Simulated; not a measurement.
**ZnO (P6_3mc): S_O, q = 0**

Wanted: the geometry of S_O at charge 0 in ZnO (P6_3mc), and the states that it brings. We take a cell of 72 host atoms with 1 O taken out and 1 S put in.

Method: plane-wave PAW DFT, r2SCAN; relaxation and single points of a defect supercell.

## Step 1: The starting structure

The cell holds 72 atoms: 36 Zn, 35 O and 1 S. Its edges and angles: a = 9.705 Å, b = 9.705 Å, c = 10.424 Å, α = 90.0°, β = 90.0°, γ = 120.0°. It derives from ZnO (space group P6_3mc). Nearest the centre at fractional (0.556, 0.444, 0.440): S35 at 0.00 Å, Zn30 at 1.97 Å, Zn62 at 1.97 Å, Zn38 at 1.97 Å, Zn33 at 1.98 Å, O32 at 3.21 Å, O28 at 3.21 Å, O64 at 3.21 Å.

The host's dielectric constants go in as inputs: (5.30, 5.30, 5.34) for the electrons alone, (10.07, 10.07, 10.93) with the ions, from a response run on this crystal (DFPT, PBEsol) at that run's own cell.

The cell's shortest repeat is 9.7 Å.

## Step 2: Geometry, r2SCAN

Each atom starts 0.05 Å or so off its site in a random direction: a symmetric start keeps its symmetry, and would miss off-centre moves and Jahn–Teller distortions. Forces are taken at one point at (¼, ¼, ¼).

The input, q0.relax/input.yaml:

```yaml
crystal:
  lattice:
    - [9.70468648, 0.0, 0.0]
    - [-4.85234324, 8.40450503, 0.0]
    - [0.0, 0.0, 10.424417]
  atoms:
    - { symbol: Zn, position: [0.22222222, 0.11111111, 0.25020876] }
    - { symbol: Zn, position: [0.11111111, 0.22222222, 0.00020876] }
    - { symbol: O, position: [0.22222222, 0.11111111, 0.43994624] }
    - { symbol: O, position: [0.11111111, 0.22222222, 0.18994624] }
    - { symbol: Zn, position: [0.22222222, 0.11111111, 0.75020876] }
    - { symbol: Zn, position: [0.11111111, 0.22222222, 0.50020876] }
    - { symbol: O, position: [0.22222222, 0.11111111, 0.93994624] }
    - { symbol: O, position: [0.11111111, 0.22222222, 0.68994624] }
    - { symbol: Zn, position: [0.22222222, 0.44444444, 0.25020876] }
    - { symbol: Zn, position: [0.11111111, 0.55555556, 0.00020876] }
    - { symbol: O, position: [0.22222222, 0.44444444, 0.43994624] }
    - { symbol: O, position: [0.11111111, 0.55555556, 0.18994624] }
    - { symbol: Zn, position: [0.22222222, 0.44444444, 0.75020876] }
    - { symbol: Zn, position: [0.11111111, 0.55555556, 0.50020876] }
    - { symbol: O, position: [0.22222222, 0.44444444, 0.93994624] }
    - { symbol: O, position: [0.11111111, 0.55555556, 0.68994624] }
    - { symbol: Zn, position: [0.22222222, 0.77777778, 0.25020876] }
    - { symbol: Zn, position: [0.11111111, 0.88888889, 0.00020876] }
    - { symbol: O, position: [0.22222222, 0.77777778, 0.43994624] }
    - { symbol: O, position: [0.11111111, 0.88888889, 0.18994624] }
    - { symbol: Zn, position: [0.22222222, 0.77777778, 0.75020876] }
    - { symbol: Zn, position: [0.11111111, 0.88888889, 0.50020876] }
    - { symbol: O, position: [0.22222222, 0.77777778, 0.93994624] }
    - { symbol: O, position: [0.11111111, 0.88888889, 0.68994624] }
    - { symbol: Zn, position: [0.55555556, 0.11111111, 0.25020876] }
    - { symbol: Zn, position: [0.44444444, 0.22222222, 0.00020876] }
    - { symbol: O, position: [0.55555556, 0.11111111, 0.43994624] }
    - { symbol: O, position: [0.44444444, 0.22222222, 0.18994624] }
    - { symbol: Zn, position: [0.55555556, 0.11111111, 0.75020876] }
    - { symbol: Zn, position: [0.44444444, 0.22222222, 0.50020876] }
    - { symbol: O, position: [0.55555556, 0.11111111, 0.93994624] }
    - { symbol: O, position: [0.44444444, 0.22222222, 0.68994624] }
    - { symbol: Zn, position: [0.55555556, 0.44444444, 0.25020876] }
    - { symbol: Zn, position: [0.44444444, 0.55555556, 0.00020876] }
    - { symbol: S, position: [0.55555556, 0.44444444, 0.43994624] }
    - { symbol: O, position: [0.44444444, 0.55555556, 0.18994624] }
    - { symbol: Zn, position: [0.55555556, 0.44444444, 0.75020876] }
    - { symbol: Zn, position: [0.44444444, 0.55555556, 0.50020876] }
    - { symbol: O, position: [0.55555556, 0.44444444, 0.93994624] }
    - { symbol: O, position: [0.44444444, 0.55555556, 0.68994624] }
    - { symbol: Zn, position: [0.55555556, 0.77777778, 0.25020876] }
    - { symbol: Zn, position: [0.44444444, 0.88888889, 0.00020876] }
    - { symbol: O, position: [0.55555556, 0.77777778, 0.43994624] }
    - { symbol: O, position: [0.44444444, 0.88888889, 0.18994624] }
    - { symbol: Zn, position: [0.55555556, 0.77777778, 0.75020876] }
    - { symbol: Zn, position: [0.44444444, 0.88888889, 0.50020876] }
    - { symbol: O, position: [0.55555556, 0.77777778, 0.93994624] }
    - { symbol: O, position: [0.44444444, 0.88888889, 0.68994624] }
    - { symbol: Zn, position: [0.88888889, 0.11111111, 0.25020876] }
    - { symbol: Zn, position: [0.77777778, 0.22222222, 0.00020876] }
    - { symbol: O, position: [0.88888889, 0.11111111, 0.43994624] }
    - { symbol: O, position: [0.77777778, 0.22222222, 0.18994624] }
    - { symbol: Zn, position: [0.88888889, 0.11111111, 0.75020876] }
    - { symbol: Zn, position: [0.77777778, 0.22222222, 0.50020876] }
    - { symbol: O, position: [0.88888889, 0.11111111, 0.93994624] }
    - { symbol: O, position: [0.77777778, 0.22222222, 0.68994624] }
    - { symbol: Zn, position: [0.88888889, 0.44444444, 0.25020876] }
    - { symbol: Zn, position: [0.77777778, 0.55555556, 0.00020876] }
    - { symbol: O, position: [0.88888889, 0.44444444, 0.43994624] }
    - { symbol: O, position: [0.77777778, 0.55555556, 0.18994624] }
    - { symbol: Zn, position: [0.88888889, 0.44444444, 0.75020876] }
    - { symbol: Zn, position: [0.77777778, 0.55555556, 0.50020876] }
    - { symbol: O, position: [0.88888889, 0.44444444, 0.93994624] }
    - { symbol: O, position: [0.77777778, 0.55555556, 0.68994624] }
    - { symbol: Zn, position: [0.88888889, 0.77777778, 0.25020876] }
    - { symbol: Zn, position: [0.77777778, 0.88888889, 0.00020876] }
    - { symbol: O, position: [0.88888889, 0.77777778, 0.43994624] }
    - { symbol: O, position: [0.77777778, 0.88888889, 0.18994624] }
    - { symbol: Zn, position: [0.88888889, 0.77777778, 0.75020876] }
    - { symbol: Zn, position: [0.77777778, 0.88888889, 0.50020876] }
    - { symbol: O, position: [0.88888889, 0.77777778, 0.93994624] }
    - { symbol: O, position: [0.77777778, 0.88888889, 0.68994624] }
  host:
    repeats: [3, 3, 2]
    atoms:
      - { symbol: Zn, position: [0.66666667, 0.33333333, 0.50041752] }
      - { symbol: Zn, position: [0.33333333, 0.66666667, 0.00041752] }
      - { symbol: O, position: [0.66666667, 0.33333333, 0.87989248] }
      - { symbol: O, position: [0.33333333, 0.66666667, 0.37989248] }
basis:
  ecutwfc: 500
  xc_grid: 2
hamiltonian:
  xc: r2scan
  pseudopotentials: { kind: paw, paw: { folder: soft_1 } }
kpoints:
  mp_grid: { grid: [1, 1, 1], shift: [0.25, 0.25, 0.25] }
scf:
  occupations: { method: fixed }
  max_iter: 80
output:
  forces: true
  charged_corrections:
    epsilon: [5.3, 5.3, 5.34]
    static_epsilon: [10.07, 10.07, 10.93]
    defect_position: [0.555556, 0.444444, 0.439946]
relax:
  f_tol: 0.02
  max_steps: 80
  random_displacement: { amplitude: 0.05, seed: 5577 }
checkpoint:
  write: "../q0.relax.run"
  compress: false
  write_wavefunctions: true
  write_every: 100000
```

On the command line:

```
> dft run input.yaml --threads 4 --pin off --max-ram 15073MiB --backend cpu --events-out ev --progress --plain --runs-dir out
```

Numbers of over 12 decimals in the logs are rounded to 6 here.

The program printed:

```text
[... repeated set-up lines and file paths are left out, and long positions are rounded to six places ...]
Engine: dft, aarch64-unknown-linux-gnu
Pseudopotentials: kind: paw
Pseudopotential: Zn, paw, valence charge 12, recommended cutoff 500 eV (meta_gga), soft_1/Zn.paw
Pseudopotential: O, paw, valence charge 6, recommended cutoff 500 eV (meta_gga), soft_1/O.paw
Pseudopotential: S, paw, valence charge 6, recommended cutoff 500 eV (meta_gga), soft_1/S.paw
Functional definition: r2SCAN
  parameter k0 = 0.174
  parameter k1 = 0.065
  parameter a1 = 4.9479
  exchange = r2scan_x(k0 = k0, k1 = k1, a1 = a1)
  correlation = r2scan_c
Crystal: 72 atoms, lattice volume = 850.248 Å³
Basis set: ecut = 500 eV, 21561 PW (Γ), exchange–correlation on 144×144×160 points (8 copies of the dense FFT grid, shifted against one another)
Bands: 396, of which v1, the nominal top of the filled ones, is band 324 counted from 1 (323 counted from 0)
Symmetry: 1 space group operations
k-points: 1
Non-local potential: Zn, projectors of the file, l = 0: 2, l = 1: 2, l = 2: 3, l = 3: 1
Non-local potential: O, projectors of the file, l = 0: 2, l = 1: 2, l = 2: 1
Non-local potential: S, projectors of the file, l = 0: 2, l = 1: 2, l = 2: 1
PAW form: soft (Blöchl's): semilocal exchange-correlation on the pseudo side does not see the compensation charge
PAW frozen core: Zn, regenerated for the run's functional (the file was generated under x = pbe(κ = 0.804, μ = 0.219515), c = pbe(β = 0.066725))
PAW frozen core: O, regenerated for the run's functional (the file was generated under x = pbe(κ = 0.804, μ = 0.219515), c = pbe(β = 0.066725))
PAW frozen core: S, regenerated for the run's functional (the file was generated under x = pbe(κ = 0.804, μ = 0.219515), c = pbe(β = 0.066725))
PAW one-centre angular grid: Zn, 590 points (default); XC on 160 Gauss nodes
PAW one-centre angular grid: O, 302 points (default); XC on 160 Gauss nodes
PAW one-centre angular grid: S, 302 points (default); XC on 160 Gauss nodes
Initial density: superposition of atomic densities (chi_scale 0.1, normalization cell, long waves kept (reshape's long-wave potential 0.30 eV rms))
Initial wavefunctions: pseudopotential atomic-orbital guess
Functional: x = r2scan, c = r2scan; τ floored in thin density (d = 2e-4 eV/Å³)
SCF iter   1: F=—  HF=-140570.269506 eV  |F-HF|=—  |Δ(HF+E_count)|=         —  Δρ=1.22e-1  dr2=6.95e1  dr2_τ=1.58e0  ethr=3.10e-3  ⟨swp⟩=5.0  Hψ=1445  notcnv=0  defer=69
preconditioner: auto → Resta (q_TF=auto, 2.608 Å⁻¹)  ε∞=5.8  [insulator: Δε(μ)=3.192 eV  Ē_g=14.792 eV  n_scr=242 (ndim 8)  ℏωp=32.4 eV  f_vac=0.000  ε∞_Penn≈5.8]
SCF iter   2: F=—  HF=-140553.405941 eV  |F-HF|=—  |Δ(HF+E_count)|=    1.69e1  Δρ=3.03e-2  dr2=7.77e0  dr2_τ=3.09e-1  ethr=3.10e-3  ⟨swp⟩=3.0  Hψ=730  notcnv=0  defer=69
SCF iter   3: F=—  HF=-140552.439280 eV  |F-HF|=—  |Δ(HF+E_count)|=   9.67e-1  Δρ=2.15e-2  dr2=3.51e0  dr2_τ=6.97e-2  ethr=1.20e-3  ⟨swp⟩=2.0  Hψ=723  notcnv=0  defer=69
SCF iter   4: F=—  HF=-140552.315093 eV  |F-HF|=—  |Δ(HF+E_count)|=   1.24e-1  Δρ=8.55e-3  dr2=3.27e-1  dr2_τ=1.14e-2  ethr=5.42e-4  ⟨swp⟩=3.0  Hψ=624  notcnv=0  defer=70
SCF iter   5: F=—  HF=-140552.515625 eV  |F-HF|=—  |Δ(HF+E_count)|=   2.01e-1  Δρ=4.64e-3  dr2=1.46e-1  dr2_τ=8.53e-3  ethr=5.04e-5  ⟨swp⟩=3.0  Hψ=725  notcnv=0  defer=70
SCF iter   6: F=—  HF=-140552.462247 eV  |F-HF|=—  |Δ(HF+E_count)|=   5.34e-2  Δρ=1.67e-3  dr2=1.35e-2  dr2_τ=1.59e-4  ethr=2.25e-5  ⟨swp⟩=3.0  Hψ=651  notcnv=0  defer=70
SCF iter   7: F=—  HF=-140552.466601 eV  |F-HF|=—  |Δ(HF+E_count)|=   4.35e-3  Δρ=7.78e-4  dr2=3.30e-3  dr2_τ=2.92e-4  ethr=2.08e-6  ⟨swp⟩=3.0  Hψ=758  notcnv=0  defer=70
SCF iter   8: F=—  HF=-140552.466708 eV  |F-HF|=—  |Δ(HF+E_count)|=   1.07e-4  Δρ=3.40e-4  dr2=6.34e-4  dr2_τ=1.15e-5  ethr=5.09e-7  ⟨swp⟩=4.0  Hψ=835  notcnv=0  defer=70
SCF iter   9: F=—  HF=-140552.466722 eV  |F-HF|=—  |Δ(HF+E_count)|=   1.37e-5  Δρ=6.05e-5  dr2=3.06e-5  dr2_τ=1.74e-6  ethr=9.78e-8  ⟨swp⟩=2.0  Hψ=652  notcnv=0  defer=70
SCF iter  10: F=—  HF=-140552.466727 eV  |F-HF|=—  |Δ(HF+E_count)|=   5.10e-6  Δρ=4.34e-5  dr2=1.04e-5  dr2_τ=7.73e-7  ethr=1.54e-9  ⟨swp⟩=6.0  Hψ=1544  notcnv=0
SCF iter  11: F=-140552.466722 eV  HF=-140552.466724 eV  |F-HF|=1.54e-6  |Δ(HF+E_count)|=   2.84e-6  Δρ=1.82e-5  dr2=1.78e-6  dr2_τ=8.16e-8  ethr=1.54e-9  ⟨swp⟩=4.0  Hψ=1337  notcnv=0
SCF 1 converged in 11 iterations: F = -140552.466722 eV  dr2 = 1.78e-6
  greatest PAW one-centre occupation: 0.987 electrons in one spin orbital (limit 2), on the Zn atom at site 12 (counted from 0), in its partial waves of l = 2
relax step   1: F+E_penalty+E_count = -140552.46672228 eV  Δ(F+E_penalty+E_count) = +0.000e0 eV  max|allowed force component| = 6.250e0 eV/Å  Δτ_max = 0.0000 Å  (11 SCF iters, dr2 threshold 1.00e-5 eV, accepted)
[... the SCF cycles and remarks between the steps are left out from here to the last step ...]
relax step   2: F+E_penalty+E_count = -140555.06352662 eV  Δ(F+E_penalty+E_count) = -2.597e0 eV  max|allowed force component| = 1.799e0 eV/Å  Δτ_max = 0.1781 Å  (8 SCF iters, dr2 threshold 1.00e-4 eV, accepted)
relax step   3: F+E_penalty+E_count = -140555.80506676 eV  Δ(F+E_penalty+E_count) = -7.415e-1 eV  max|allowed force component| = 1.136e-1 eV/Å  Δτ_max = 0.1286 Å  (7 SCF iters, dr2 threshold 1.00e-4 eV, accepted)
relax step   4: F+E_penalty+E_count = -140555.80851620 eV  Δ(F+E_penalty+E_count) = -3.449e-3 eV  max|allowed force component| = 3.110e-2 eV/Å  Δτ_max = 0.0111 Å  (7 SCF iters, dr2 threshold 8.07e-7 eV, accepted)
relax step   5: F+E_penalty+E_count = -140555.80649179 eV  Δ(F+E_penalty+E_count) = +2.024e-3 eV  max|allowed force component| = 3.127e-2 eV/Å  Δτ_max = 0.0103 Å  (7 SCF iters, rejected (line search))
SCF iter   1: F=—  HF=-140555.796987 eV  |F-HF|=—  |Δ(HF+E_count)|=         —  Δρ=1.66e-3  dr2=1.04e-2  dr2_τ=5.41e-2  ethr=1.59e-5  ⟨swp⟩=5.0  Hψ=899  notcnv=0  defer=70
SCF iter   2: F=—  HF=-140555.808241 eV  |F-HF|=—  |Δ(HF+E_count)|=   1.13e-2  Δρ=8.83e-4  dr2=2.41e-3  dr2_τ=6.90e-5  ethr=1.60e-6  ⟨swp⟩=3.0  Hψ=759  notcnv=0  defer=70
SCF iter   3: F=—  HF=-140555.808276 eV  |F-HF|=—  |Δ(HF+E_count)|=   3.44e-5  Δρ=1.54e-4  dr2=9.13e-5  dr2_τ=1.42e-5  ethr=3.71e-7  ⟨swp⟩=2.0  Hψ=619  notcnv=0  defer=70
SCF iter   4: F=—  HF=-140555.809003 eV  |F-HF|=—  |Δ(HF+E_count)|=   7.28e-4  Δρ=5.83e-5  dr2=1.60e-5  dr2_τ=9.18e-7  ethr=1.41e-8  ⟨swp⟩=3.0  Hψ=655  notcnv=0  defer=66
SCF iter   5: F=—  HF=-140555.809000 eV  |F-HF|=—  |Δ(HF+E_count)|=   3.20e-6  Δρ=2.18e-5  dr2=2.70e-6  dr2_τ=1.30e-7  ethr=2.47e-9  ⟨swp⟩=3.0  Hψ=625  notcnv=0  defer=66
SCF iter   6: F=—  HF=-140555.809002 eV  |F-HF|=—  |Δ(HF+E_count)|=   1.55e-6  Δρ=1.04e-5  dr2=7.01e-7  dr2_τ=6.54e-8  ethr=4.17e-10  ⟨swp⟩=3.0  Hψ=655  notcnv=0  defer=66
SCF iter   7: F=-140555.809002 eV  HF=-140555.809002 eV  |F-HF|=6.05e-9  |Δ(HF+E_count)|=   6.36e-8  Δρ=2.19e-6  dr2=3.52e-8  dr2_τ=1.89e-9  ethr=1.54e-11  ⟨swp⟩=3.0  Hψ=1554  notcnv=0
SCF 6 converged in 7 iterations: F = -140555.809002 eV  dr2 = 3.52e-8
relax step   6: F+E_penalty+E_count = -140555.80900172 eV  Δ(F+E_penalty+E_count) = -4.855e-4 eV  max|allowed force component| = 6.128e-3 eV/Å  Δτ_max = 0.0049 Å  (7 SCF iters, accepted)
NSCF: frozen V_eff on 1 k-points
the band table was solved once a step of the walk had ended and its energy, with any forces and stress, was formed, with the checks that follow a solve (1560 applications of the Hamiltonian). They found nothing against the state; [...]
iter 1 solved again at ethr=5.45e-12 eV; its pass at ethr=3.10e-3 eV (dr2=3.53e-8 eV) is discarded
SCF iter   1: F=—  HF=-140555.809002 eV  |F-HF|=—  |Δ(HF+E_count)|=         —  Δρ=2.19e-6  dr2=3.52e-8  dr2_τ=1.90e-9  ethr=5.45e-12  ⟨swp⟩=2.0  Hψ=1408  notcnv=0
SCF iter   2: F=-140555.809002 eV  HF=-140555.809002 eV  |F-HF|=3.09e-9  |Δ(HF+E_count)|=   8.27e-9  Δρ=1.29e-6  dr2=1.47e-8  dr2_τ=2.86e-10  ethr=5.44e-12  ⟨swp⟩=3.0  Hψ=1012  notcnv=0
SCF 7 converged in 2 iterations: F = -140555.809002 eV  dr2 = 1.47e-8
NSCF: frozen V_eff on 1 k-points
the band table was solved once a step of the walk had ended and its energy, with any forces and stress, was formed, with the checks that follow a solve (1120 applications of the Hamiltonian). They found nothing against the state; [...]
SCF converged after 2 iterations
Free energy (F): -140555.809002 eV
Harris-Foulkes:  -140555.809002 eV  (|F-HF|=3.09e-9)
Internal energy: -140555.809002 eV  (E = F + TS)
E sigma→0 (E₀):  -140555.809002 eV
Fermi energy:    6.960892 eV
--- Per-component energies (eV) ---
  E_band       = 947.039814
  E_kinetic    = 11292.288280
  E_local      = -79978.406967  (includes V_loc(G=0)·N_el)
  E_nonlocal   = 31793.077751
  E_hartree    = 30214.704857
  E_xc         = -5064.501881
  E_vxc        = -5481.784000  (∫ρ·V_xc dr)
  E_paw        = -75457.076811  (= ΣΔE_a)
  E_vpaw       = -17428.604023  (= ΣTr[D̂ρ^β])
  E_aug_tail   = 0.011336  (compensation charges beyond the density's cutoff)
  E_vtau       = 321.052947  (kinetic-family band-sum trace: ∫τ·v_τ [+ j·A + Jᵃ·Aᵃ] dr)
  E_ewald      = -53348.103653
  E_core_change = -7.801913  (= ΣΔE_core)
  E_smearing   = -0.000000  (= −TS)
  E_closure    = 0.000000  (closes the sum)
  Σ components = -140555.809002   (vs F -140555.809002, Δ=0.00e0)
--- Forces (eV/Å), atoms counted from 1 ---
  atom   1  Zn     0.00388659     0.00421173    -0.00232163
  atom   2  Zn    -0.00185588     0.00181588     0.00113479
  [... 25 atoms left out ...]
  atom  28  O     -0.00182660    -0.00260308    -0.00095316
  [... 1 atom left out ...]
  atom  30  Zn     0.00006088     0.00218547    -0.00148753
  [... 1 atom left out ...]
  atom  32  O      0.00100115     0.00095360     0.00540165
  atom  33  Zn    -0.00015194     0.00323777    -0.00107524
  [... 1 atom left out ...]
  atom  35  S     -0.00057587    -0.00097780     0.00224211
  [... 2 atoms left out ...]
  atom  38  Zn     0.00461088    -0.00033918    -0.00497583
  [... 1 atom left out ...]
  atom  40  O      0.00105004    -0.00084225     0.00398171
  [... 19 atoms left out ...]
  atom  60  O     -0.00088164     0.00133990    -0.00034149
  [... 1 atom left out ...]
  atom  62  Zn    -0.00282125    -0.00176080    -0.00054094
  [... 1 atom left out ...]
  atom  64  O     -0.00107812    -0.00038775     0.00405012
  [... 8 atoms left out ...]
  max |Σ_I F_I| component: 1.15e-2 eV/Å
--- Band table (eV) ---
  k-point 0: bands = ["-11.9994", "-11.8814", "-11.8602", "-11.8135", [... 388 left out ...] "17.5942", "17.6716", "17.8775", "17.9214"]
--- Relaxed structure (6 steps of the walk, 5 accepted, 0 SCFs on fresh bases) ---
  F+E_penalty+E_count = -140555.80900172 eV   max|allowed force component| = 6.128e-3 eV/Å
  atoms:
    - { symbol: Zn, position: [0.224126, 0.111287, 0.249561] }
    - { symbol: Zn, position: [0.109489, 0.221566, 0.002426] }
    [... 25 atoms left out ...]
    - { symbol: O, position: [0.441668, 0.216248, 0.180205] }
    [... 1 atom left out ...]
    - { symbol: Zn, position: [0.431017, 0.196033, 0.509660] }
    [... 1 atom left out ...]
    - { symbol: O, position: [0.441709, 0.216356, 0.697336] }
    - { symbol: Zn, position: [0.555564, 0.443827, 0.220765] }
    [... 1 atom left out ...]
    - { symbol: S, position: [0.554923, 0.444467, 0.436452] }
    [... 2 atoms left out ...]
    - { symbol: Zn, position: [0.430623, 0.568747, 0.509776] }
    [... 1 atom left out ...]
    - { symbol: O, position: [0.441596, 0.557811, 0.697341] }
    [... 19 atoms left out ...]
    - { symbol: O, position: [0.783183, 0.557838, 0.180150] }
    [... 1 atom left out ...]
    - { symbol: Zn, position: [0.803388, 0.568431, 0.509593] }
    [... 1 atom left out ...]
    - { symbol: O, position: [0.783030, 0.557714, 0.697291] }
    [... 8 atoms left out ...]
```

Run time: 3.7 min. Hardware: 4 threads of Arm Neoverse V2, shared host; peak memory 2.8 GiB; 14 min of CPU time.

The steps of the relaxation:

```tsv
step	energy less that of the first step (eV)	largest force component (eV/Å)
1	0.0000	6.2502
2	-2.5968	1.7991
3	-3.3383	0.1136
4	-3.3418	0.0311
5	-3.3398	0.0313
6	-3.3423	0.0061
```

Relaxation step 5 was tried and not accepted.

The atoms that moved most (Å, from the sites as typed, ahead of the random displacement, the mean shift of all atoms taken out):

```tsv
atom	dx	dy	dz	length
Zn33	0.004	-0.003	-0.304	0.304
Zn38	-0.197	0.113	0.103	0.249
Zn30	-0.002	-0.218	0.101	0.240
Zn62	0.187	0.111	0.101	0.240
O60	0.042	0.022	-0.099	0.110
O28	0.003	-0.048	-0.099	0.110
O36	-0.037	0.021	-0.098	0.107
Zn34	-0.024	0.014	-0.089	0.093
```

The largest force component ends at 0.0061 eV/Å, within the tolerance of 0.02 eV/Å. The energy fell by 3.34 eV, counted from the randomly displaced start.

Neighbours of S35 at the end:

```tsv
atom	distance (Å)
Zn30	2.223
Zn62	2.223
Zn38	2.225
Zn33	2.248
Zn37	3.217
O36	3.280
O11	3.283
O43	3.283
O3	3.283
O67	3.284
O59	3.286
O27	3.287
O28	3.289
O60	3.289
O40	3.320
O64	3.327
```

[end of part 1 of 2]

[Logs are printed without paths, hosts, clocks, repeated set-up lines and the standing remarks that a program may print on its own settings, such as how far it seeks lower states.]

[Hosts, paths, dates, database ids (printed as entryN), source tags and the programs' standing remarks are cut or masked in the printed files.]

[A defect's name tells the site on which it was built; relaxed atoms can leave that site.]

[For some hosts the program warned that the k-mesh of the response run may be too coarse for force constants and the static dielectric constant; such warnings are not shown here.]
